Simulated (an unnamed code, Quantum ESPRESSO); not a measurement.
# TlBr (Fm-3m): third-order response, part 2 of 3

Wanted: vibrational spectra of TlBr (Fm-3m) from linear and non-linear response.

Quantum ESPRESSO 8.0 development, patched; DFT LDA, scalar-relativistic, plane waves, PseudoDojo norm-conserving pseudopotentials.

So far. Step 2 (A first look): A gap of 2.0 eV opens on this mesh, so the crystal is taken as an insulator; the start stands at -2.4 GPa. Step 4 (Self-consistent run for the response): The cell stands at -0.013 GPa, close enough for phonons. The relaxed cell has a = 6.418 Å (conventional setting).

## (5) Linear response at Γ

At q = 0 one unit cell holds all displacements; symmetry groups them into irreducible representations that are solved one by one. The response to a field gives ε∞ and the Born charges, which polar modes need. Third-order response adds the Raman tensors.

Input file ph.in:

```
phonons
 &inputph
    prefix='x',
    outdir='./tmp',
    fildyn='g.dyn',
    tr2_ph=1.0d-18,
    epsil=.true.,
    lraman=.true.,
    elop=.true.,
 /
0.000000000000 0.000000000000 0.000000000000
```

Run with:

```bash
> OMP_NUM_THREADS=1 mpirun -n 2 ph.x -nk 2 -in ph.in > ph.out
```

The program printed:

```text
[banners, grids, parts of the stress and lines that vanish by symmetry left out]
[banner, memory and clock lines left out]
Program PHONON v.8.0dev

     Dynamical matrices for q-points given in input
     (   1q-points):
       N         xq(1)         xq(2)         xq(3)
       1   0.000000000   0.000000000   0.000000000

     ./tmp/x.save/

     IMPORTANT: XC functional enforced from input :
     Exchange-correlation= PW
                           (   1   4   0   0   0   0   0)
     Any further DFT definition will be discarded
     Please, verify this is what you really want

     G-vector sticks info

     Reading collected, re-writing distributed wavefunctions in ./tmp/

     Number and degeneracy of irreps per q-point
       N         xq(1)         xq(2)         xq(3)   N irreps
       1   0.000000000   0.000000000   0.000000000       2
        3   3

     Calculation of q =    0.0000000   0.0000000   0.0000000

     phonons

     bravais-lattice index     =            0
     lattice parameter (alat)  =       8.5755  a.u.
     unit-cell volume          =     445.9286 (a.u.)^3
     number of atoms/cell      =            2
     number of atomic types    =            2
     kinetic-energy cut-off    =      62.0000  Ry
     charge density cut-off    =     248.0000  Ry
     convergence threshold     =      1.0E-18
     beta                      =       0.7000
     number of iterations used =            4
     Exchange-correlation= PW
                           (   1   4   0   0   0   0   0)

     celldm(1)=    8.57551  celldm(2)=    0.00000  celldm(3)=    0.00000
     celldm(4)=    0.00000  celldm(5)=    0.00000  celldm(6)=    0.00000

     crystal axes: (cart. coord. in units of alat)
               a(1) = ( -0.7071  0.0000  0.7071 )
               a(2) = (  0.0000  0.7071  0.7071 )
               a(3) = ( -0.7071  0.7071  0.0000 )

     reciprocal axes: (cart. coord. in units 2 pi/alat)
               b(1) = ( -0.7071 -0.7071  0.7071 )
               b(2) = (  0.7071  0.7071  0.7071 )
               b(3) = ( -0.7071  0.7071 -0.7071 )

     Atoms inside the unit cell:

     Cartesian axes

     site n.  atom      mass           positions (alat units)
        1  Tl    204.3800   tau(    1) = (    0.00000    0.00000    0.00000  )
        2  Br     79.9040   tau(    2) = (   -0.70711    0.70711    0.70711  )

     Computing dynamical matrix for
                    q = (   0.0000000   0.0000000   0.0000000 )

     49 Sym.Ops. (with q -> -q+G )

     G cutoff =  461.9683  (  29603 G-vectors)     FFT grid: ( 45, 45, 45)
     number of k points=    16
                       cart. coord. in units 2pi/alat
        k(    1) = (   0.0000000   0.0000000   0.0000000), wk =   0.0092593
        k(    2) = (  -0.1178511   0.1178511  -0.1178511), wk =   0.0740741
        k(    3) = (  -0.2357023   0.2357023  -0.2357023), wk =   0.0740741
        [... further k-points left out ...]

     PseudoPot. # 1 for Tl read from file:
     ./pseudo/Tl.upf
     Pseudo is Norm-conserving + core correction, Zval = 13.0

     PseudoPot. # 2 for Br read from file:
     ./pseudo/Br.upf
     Pseudo is Norm-conserving + core correction, Zval =  7.0

     Mode symmetry, O_h (m-3m)  point group:

     Electric field:
     Dielectric constant
     Born effective charges as d Force / d E
     Raman tensor
     Electro-optic tensor

     Atomic displacements:
     There are    2 irreducible representations

     Representation     1      3 modes -  To be done

     Representation     2      3 modes -  To be done

     Alpha used in Ewald sum =   2.4000

     Electric Fields Calculation

     The passes end when |ddv_scf|^2 is under  6.1E-20 (on this mesh; tr2_ph alone asks  1.0E-18)

      iter #   1   av.it.:   7.7
      thresh= 1.000E-02 alpha_mix =  0.700 |ddv_scf|^2 =  3.729E-07

      [... iterations left out ...]
      iter #   9   av.it.:  13.9
      thresh= 3.972E-11 alpha_mix =  0.700 |ddv_scf|^2 =  9.085E-21

     End of electric fields calculation

          Dielectric constant in cartesian axis

          (       6.183973487      -0.000000000      -0.000000000 )
          (      -0.000000000       6.183973487       0.000000000 )
          (      -0.000000000       0.000000000       6.183973487 )

          Effective charges (d Force / dE) in cartesian axis without acoustic sum rule applied (asr)

           atom    1  Tl    Mean Z*:        1.94544
      Ex  (        1.94544       -0.00000       -0.00000 )
      Ey  (        0.00000        1.94544        0.00000 )
      Ez  (       -0.00000       -0.00000        1.94544 )
           atom    2  Br    Mean Z*:       -1.96262
      Ex  (       -1.96262       -0.00000       -0.00000 )
      Ey  (       -0.00000       -1.96262        0.00000 )
      Ez  (       -0.00000        0.00000       -1.96262 )

          Effective charges Sum: Mean:       -0.01717
             -0.01717       -0.00000       -0.00000
             -0.00000       -0.01717        0.00000
             -0.00000        0.00000       -0.01717

          Effective charges (d Force / dE) in cartesian axis with asr applied:
           atom    1  Tl    Mean Z*:        1.95403
      E*x (        1.95403        0.00000        0.00000 )
      E*y (        0.00000        1.95403       -0.00000 )
      E*z (        0.00000       -0.00000        1.95403 )
           atom    2  Br    Mean Z*:       -1.95403
      E*x (       -1.95403       -0.00000       -0.00000 )
      E*y (       -0.00000       -1.95403        0.00000 )
      E*z (       -0.00000        0.00000       -1.95403 )

     Calling punch_plot_e
     Writing on file  drho

     Computing Pc [DH,Drho] |psi>

     Derivative coefficient:  0.001000    Threshold: 1.00E-12
     Message from routine dhdrhopsi:
     some bands at k + dk did not converge to eth_ns: the Raman tensors may be inaccurate, compare with a run at another eth_ns or dek
     Non-scf  u_k: avg # of iterations = 21.4
     Non-scf Du_k: avg # of iterations = 34.3

          Dielectric constant from finite-differences

          (       6.183502502      -0.000000000      -0.000000000 )
          (      -0.000000000       6.183502502       0.000000000 )
          (      -0.000000000       0.000000000       6.183502502 )

              Electro-optic tensor is defined as
            the derivative of the dielectric tensor
              with respect to one electric field
                 units are Rydberg a.u.

            to obtain the static chi^2 multiply by 1/2

            to convert to pm/Volt multiply per 2.7502

          Electro-optic tensor in cartesian axis:

          (      -0.000000000       0.000000000       0.000000000 )
          (      -0.000000000       0.000000000      -0.000000000 )
          (      -0.000000000       0.000000000      -0.000000000 )

          (       0.000000000       0.000000000       0.000000000 )
          (      -0.000000000       0.000000000      -0.000000000 )
          (      -0.000000000      -0.000000000       0.000000000 )

          (      -0.000000000      -0.000000000       0.000000000 )
          (       0.000000000       0.000000000      -0.000000000 )
          (      -0.000000000      -0.000000000       0.000000000 )

          Electro-optic tensor: contribution #   1

          (       0.000000000       0.000000000       0.000000000 )
          (       0.000000000      -0.000000000      -0.000000000 )
          (       0.000000000       0.000000000       0.000000000 )

          (       0.000000000       0.000000000      -0.000000000 )
          (       0.000000000      -0.000000000       0.000000000 )
          (      -0.000000000       0.000000000       0.000000000 )

          (      -0.000000000      -0.000000000       0.000000000 )
          (      -0.000000000      -0.000000000       0.000000000 )
          (       0.000000000       0.000000000       0.000000000 )

          Electro-optic tensor: contribution #   2

          (       0.000000000      -0.000000000      -0.000000000 )
          (      -0.000000000       0.000000000      -0.000000000 )
          (       0.000000000       0.000000000      -0.000000000 )

          (       0.000000000      -0.000000000       0.000000000 )
          (      -0.000000000      -0.000000000       0.000000000 )
          (       0.000000000       0.000000000      -0.000000000 )

          (       0.000000000      -0.000000000       0.000000000 )
          (       0.000000000       0.000000000      -0.000000000 )
          (       0.000000000      -0.000000000       0.000000000 )

     Computing Second order response

      iter #   1   av.it.:  10.9
      thresh= 1.000E-02 alpha_mix =  0.700 |ddv_scf|^2 =  1.179E-06

      [... iterations left out ...]
      iter #  11   av.it.:  14.2
      thresh= 7.811E-11 alpha_mix =  0.700 |ddv_scf|^2 =  1.395E-20

          Raman tensor (au^-1) in cartesian axis

           atom      1
          (       0.000000000      -0.000000000       0.000000000 )
          (       0.000000000      -0.000000000       0.000000000 )
          (       0.000000000       0.000000000       0.000000000 )

          (       0.000000000       0.000000000      -0.000000000 )
          (       0.000000000       0.000000000       0.000000000 )
          (       0.000000000       0.000000000       0.000000000 )

          (      -0.000000000      -0.000000000       0.000000000 )
          (      -0.000000000      -0.000000000      -0.000000000 )
          (       0.000000000      -0.000000000      -0.000000000 )

           atom      2
          (       0.000000000       0.000000000      -0.000000000 )
          (      -0.000000000      -0.000000000      -0.000000000 )
          (       0.000000000       0.000000000      -0.000000000 )

          (      -0.000000000      -0.000000000      -0.000000000 )
          (      -0.000000000      -0.000000000       0.000000000 )
          (      -0.000000000       0.000000000      -0.000000000 )

          (       0.000000000       0.000000000      -0.000000000 )
          (       0.000000000       0.000000000      -0.000000000 )
          (       0.000000000       0.000000000       0.000000000 )

     Raman tensor (A^2)

     atom #    1    pol.  1
      0.123994321631E-20     -0.297586371914E-20      0.247988643262E-20
      0.297586371914E-20     -0.223189778935E-20      0.371982964892E-20
      0.198390914609E-20      0.123994321631E-20      0.123994321631E-20
     atom #    1    pol.  2
      0.123994321631E-20      0.247988643262E-20     -0.148793185957E-20
      0.446379557871E-20      0.743965929785E-21      0.223189778935E-20
[...]
atom #    1    pol.  3
[...]
atom #    2    pol.  1
[...]
atom #    2    pol.  2
[...]
atom #    2    pol.  3
[...]
0.117794605549E-20      0.179791766365E-20      0.105395173386E-20

     Representation #   1 modes #   1   2   3

     Self-consistent Calculation

     The passes end when |ddv_scf|^2 is under  6.1E-20 (on this mesh; tr2_ph alone asks  1.0E-18)

      iter #   1   av.it.:   6.7
      thresh= 1.000E-02 alpha_mix =  0.700 |ddv_scf|^2 =  1.387E-07

      [... iterations left out ...]
      iter #   9   av.it.:  14.1
      thresh= 3.162E-11 alpha_mix =  0.700 |ddv_scf|^2 =  7.612E-22

     End of self-consistent calculation

     Convergence has been achieved

     Representation #   2 modes #   4   5   6

     Self-consistent Calculation

     The passes end when |ddv_scf|^2 is under  6.1E-20 (on this mesh; tr2_ph alone asks  1.0E-18)

      iter #   1   av.it.:   8.8
      thresh= 1.000E-02 alpha_mix =  0.700 |ddv_scf|^2 =  1.795E-06

      [... iterations left out ...]
      iter #   9   av.it.:  13.3
      thresh= 5.706E-11 alpha_mix =  0.700 |ddv_scf|^2 =  2.704E-20

     End of self-consistent calculation

     Convergence has been achieved

     Number of q in the star =    1
     List of q in the star:
          1   0.000000000   0.000000000   0.000000000

          Dielectric constant in cartesian axis

          (       6.183973487      -0.000000000      -0.000000000 )
          (      -0.000000000       6.183973487       0.000000000 )
          (      -0.000000000       0.000000000       6.183973487 )

          Effective charges (d Force / dE) in cartesian axis without acoustic sum rule applied (asr)

           atom    1  Tl    Mean Z*:        1.94544
      Ex  (        1.94544       -0.00000       -0.00000 )
      Ey  (        0.00000        1.94544        0.00000 )
      Ez  (       -0.00000       -0.00000        1.94544 )
           atom    2  Br    Mean Z*:       -1.96262
      Ex  (       -1.96262       -0.00000       -0.00000 )
      Ey  (       -0.00000       -1.96262        0.00000 )
      Ez  (       -0.00000        0.00000       -1.96262 )

          Effective charges Sum: Mean:       -0.01717
             -0.01717       -0.00000       -0.00000
             -0.00000       -0.01717        0.00000
             -0.00000        0.00000       -0.01717

          Effective charges (d Force / dE) in cartesian axis with asr applied:
           atom    1  Tl    Mean Z*:        1.95403
      E*x (        1.95403        0.00000        0.00000 )
      E*y (        0.00000        1.95403       -0.00000 )
      E*z (        0.00000       -0.00000        1.95403 )
           atom    2  Br    Mean Z*:       -1.95403
      E*x (       -1.95403       -0.00000       -0.00000 )
      E*y (       -0.00000       -1.95403        0.00000 )
      E*z (       -0.00000        0.00000       -1.95403 )

     Diagonalizing the dynamical matrix

     q = (    0.000000000   0.000000000   0.000000000 )

 **************************************************************************
     freq (    1) =      -0.018516 [THz] =      -0.617624 [cm-1]
     freq (    2) =      -0.018516 [THz] =      -0.617624 [cm-1]
     freq (    3) =      -0.018516 [THz] =      -0.617624 [cm-1]
     freq (    4) =       2.036466 [THz] =      67.929195 [cm-1]
     freq (    5) =       2.036466 [THz] =      67.929195 [cm-1]
     freq (    6) =       2.036466 [THz] =      67.929195 [cm-1]
 **************************************************************************

     Mode symmetry, O_h (m-3m)  point group:

     freq (   1-   3) =         -0.6  [cm-1]   --> T_1u G_15  G_4- I
     freq (   4-   6) =         67.9  [cm-1]   --> T_1u G_15  G_4- I
```

This step gave:

| Property | Result |
| --- | --- |
| miss of the charge sum rule | 0.01718 e |
| largest acoustic frequency at the zone centre before the sum rule | -0.62 cm⁻¹ |
| highest optical zone-centre mode (no LO-TO term) | 67.93 cm⁻¹ |
| lowest optical zone-centre mode | 67.93 cm⁻¹ |
| mean high-frequency dielectric constant | 6.184 |
| largest Born charge in size (third of the trace) | 1.963 e |

Born charge (rows field, columns displacement), before the sum rule (e), principal values of the symmetric part by kind of site:

```
atom  atoms with these values    low  middle   high   mean
 Tl1                        1   1.95    1.95   1.95   1.95
 Br2                        1  -1.96   -1.96  -1.96  -1.96
```

In full for Tl1:

```
1.95 0.00 0.00
0.00 1.95 0.00
0.00 0.00 1.95
```

High-frequency dielectric tensor:

```
6.18 0.00 0.00
0.00 6.18 0.00
0.00 0.00 6.18
```

The acoustic modes at Γ come out as far as 0.6 cm⁻¹ from zero, where they should vanish, a small numerical error; the Born charges miss their sum rule by 0.017 e, which is good.

## (6) Modes with the sum rule

A rigid shift of the crystal must cost nothing, but grids and finite bases break this; the acoustic sum rule is imposed before the matrix is diagonalised again. With Born charges the intensities follow, and the static dielectric tensor.

Input file dynmat.in:

```
 &input
    fildyn='g.dyn',
    asr='simple',
    fileig='dynmat.eig',
    lperm=.true.,
 /
```

Run with:

```bash
> dynmat.x -in dynmat.in > dynmat.out
```

The program printed:

```text
[banner, memory and clock lines left out]
Program DYNMAT v.8.0dev

     Reading Dynamical Matrix from file g.dyn
     ...Force constants read
     ...epsilon and Z* read
     ...Raman cross sections read
     A direction for q was not specified:TO-LO splitting will be absent

     Polarizability (A^3 units)
     multiply by 0.366570 for Clausius-Mossotti correction (not under assume_isolated = 'mt')
        27.259735   -0.000000   -0.000000
        -0.000000   27.259735    0.000000
        -0.000000    0.000000   27.259735

     IR activities are in (D/A)^2/amu units

# mode   [cm-1]    [THz]      IR
    1     -0.00   -0.0000    0.0000
    2     -0.00   -0.0000    0.0000
    3     -0.00   -0.0000    0.0000
    4     67.93    2.0365    1.5335
    5     67.93    2.0365    1.5335
    6     67.93    2.0365    1.5335

Electronic dielectric permittivity tensor (relative, adimensional)
         6.183973   -0.000000   -0.000000
        -0.000000    6.183973    0.000000
        -0.000000    0.000000    6.183973

 ... with zone-center polar mode contributions
        16.909916    0.000000    0.000000
         0.000000   16.909916    0.000000
         0.000000    0.000000   16.909916
```

This step gave:

- mean static dielectric constant: 16.91

Unit eigenvectors of the mass-weighted matrix after the sum rule; no LO-TO term. Modes at Γ, with each element's share of the kinetic energy:

```
mode  frequency (cm⁻¹)  symmetry  Tl %  Br %
   1               0.0  acoustic    72    28
   2               0.0  acoustic    72    28
   3               0.0  acoustic    72    28
   4              67.9       T1u    28    72
   5              67.9       T1u    28    72
   6              67.9       T1u    28    72
```

Displacements in mode 5 (67.9 cm⁻¹), the largest set to 1:
```
Tl1  0.00  0.00 -0.39
Br2  0.00  0.00  1.00
```

Degenerate modes summed, no LO-TO term. Infrared lines, with heights relative to the strongest:

```
position (cm⁻¹)  lines merged  label  IR intensity, relative
             68             3    T1u                     100
```

Static dielectric tensor (ions relaxed, fixed cell):

```
16.91  0.00  0.00
 0.00 16.91  0.00
 0.00  0.00 16.91
```

The rule moves no optical mode by more than 0.1 cm⁻¹.

## (7) Sum rules set otherwise: a sum rule for molecules or wires on a crystal

This rule also removes rotations, which suits wires and not a crystal; it is tried to see the harm.

Input file dynmat.in:

```
 &input
    fildyn='g.dyn',
    asr='one-dim',
    fileig='dynmat.eig',
    lperm=.true.,
 /
```

Run with:

```bash
> dynmat.x -in dynmat.in > dynmat.out
```

The program printed:

```text
[banner, memory and clock lines left out]
Program DYNMAT v.8.0dev

     Reading Dynamical Matrix from file g.dyn
     ...Force constants read
     ...epsilon and Z* read
     ...Raman cross sections read
asr rotation axis in 1D system=    3
     For the rotational sum rules    1 atoms are taken in another cell, next to their neighbours
     Acoustic Sum Rule: || Z*(ASR) - Z*(orig)|| =    2.102942E-02
     Acoustic Sum Rule: ||dyn(ASR) - dyn(orig)||=    4.012242E-02
     Message from routine dynmat:
     WARNING: the charges keep any dipole. Ignore the strengths of the modes set to zero; with q typed a rigid rotation may get a frequency
     A direction for q was not specified:TO-LO splitting will be absent

     Polarizability (A^3 units)
     multiply by 0.366570 for Clausius-Mossotti correction (not under assume_isolated = 'mt')
        27.259735   -0.000000   -0.000000
        -0.000000   27.259735    0.000000
        -0.000000    0.000000   27.259735

     IR activities are in (D/A)^2/amu units

# mode   [cm-1]    [THz]      IR
    1     -0.00   -0.0000    0.3056
    2     -0.00   -0.0000    0.0000
    3     -0.00   -0.0000    0.0078
    4      0.00    0.0000    1.2201
    5     67.93    2.0364    1.5335
    6     67.93    2.0364    1.5335

Electronic dielectric permittivity tensor (relative, adimensional)
         6.183973   -0.000000   -0.000000
        -0.000000    6.183973    0.000000
        -0.000000    0.000000    6.183973

 ... with zone-center polar mode contributions
         6.183973    0.000000    0.000000
         0.000000   16.911012    0.000000
         0.000000    0.000000   16.911012
```

The run ended normally, but on settings that are not sound.

The fault: a sum rule for molecules or wires on a crystal; 1 optical mode is projected out to zero frequency, as if it were a rotation, and the static dielectric tensor is spoilt.

For a crystal the rule has to be 'simple' or 'crystal'.

Zone-centre frequencies as printed; negative means imaginary. Modes:

```
mode  frequency (cm⁻¹)
   1                 0
   2                 0
   3                 0
   4                 0
   5             67.93
   6             67.93
```

[end of part 2 of 3]

[Host names and launcher messages were left out of these logs when they were recorded.]

[Logs are printed without paths, hosts, clocks, repeated set-up lines and the standing remarks that a program may print on its own settings, such as how far it seeks lower states.]

[Hosts, paths, dates, database ids (printed as entryN), source tags and the programs' standing remarks are cut or masked in the printed files.]
